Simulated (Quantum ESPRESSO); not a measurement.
## CrTe2: energy over the lowest against total spin moment, fitted and tested on a withheld row

System: CrTe2, 1 Cr and 2 Te in the cell, space group P-3m1. Cell as run: a = 3.863, b = 3.863, c = 6.200 Å, angles 90.0, 90.0, 120.0°, 3 atoms. From the study “Fixed-spin-moment curve of CrTe2”.

Method: PBEsol; plane waves with GBRV 1.5 PBEsol potentials (Quantum ESPRESSO 7.5). Settings shared by all rows: cutoff 544.23 eV, 6×6×6 k-mesh, fermi-dirac occupations, smearing width 0.05 eV. The cell holds one seeded atom, so opposed orders, which may lie lower, cannot form in it.

Computed values, one withheld:

```csv
total spin moment (μB a cell),energy over the lowest (meV a cell)
0,878.8
0.553,?
1.106,566.4
1.659,282.2
2.212,25.0
2.4574,0.0
2.765,24.5
3.317,213.0
```

**Question.** Fit the rows given and predict the energy over the lowest at total spin moment = 0.553 μB a cell.

**Law.** Time reversal makes the energy at fixed moment even in the moment, so it is expanded as a Landau series in M². In symbols, E = c0 + c2 M² + c4 M⁴ + c6 M⁶, with energy over the lowest in meV a cell.

**Fit.** Least squares on 7 rows gives c0 = 885.019, c2 = -301.568, c4 = 30.422 and c6 = -0.77653.

| total spin moment (μB a cell) | computed | fit | computed − fit |
| --- | --- | --- | --- |
| 0 | 878.8 | 885.02 | -6.22 |
| 1.106 | 566.4 | 560.23 | 6.17 |
| 1.659 | 282.2 | 269.28 | 12.92 |
| 2.212 | 25.0 | 46.83 | -21.83 |
| 2.4574 | 0.0 | 2.31 | -2.31 |
| 2.765 | 24.5 | 10.61 | 13.89 |
| 3.317 | 213.0 | 215.49 | -2.49 |

The fit has a minimum at M = 2.58 μB a cell. Its quadratic term is negative, which makes M = 0 a maximum of the fitted curve.

**Prediction.** At total spin moment = 0.553 μB a cell the law predicts 795.62 meV a cell. The computed value is 785.6 meV a cell, 10.02 below the prediction (1.3 % of it). The row lies between fitted rows, so this is an interpolation. The miss is about equal to the rms residual of the fit, 11.49.

Measured cost of this study's runs, whether or not they are used above (Quantum ESPRESSO's pw.x, SCF, PBEsol, spin-polarised, CrTe2, 3 atoms, k-mesh 6×6×6, cutoff 544.2 eV): 8 runs, 51 to 98 s each, on 2 MPI ranks of Intel Xeon Platinum 8259CL at 2.50GHz (Skylake/Cascade Lake), shared host.

[Logs and program files are shortened in this print: banners, set-up blocks, solver, clock and traceback lines can be left out without a mark of their own.]

[Logs are printed without paths, hosts, clocks, repeated set-up lines and the standing remarks that a program may print on its own settings, such as how far it seeks lower states.]

[Hosts, paths, dates, database ids (printed as entryN), source tags and the programs' standing remarks are cut or masked in the printed files.]

[Where a cell is said to come from a database of computed structures, the database is the Materials Project.]
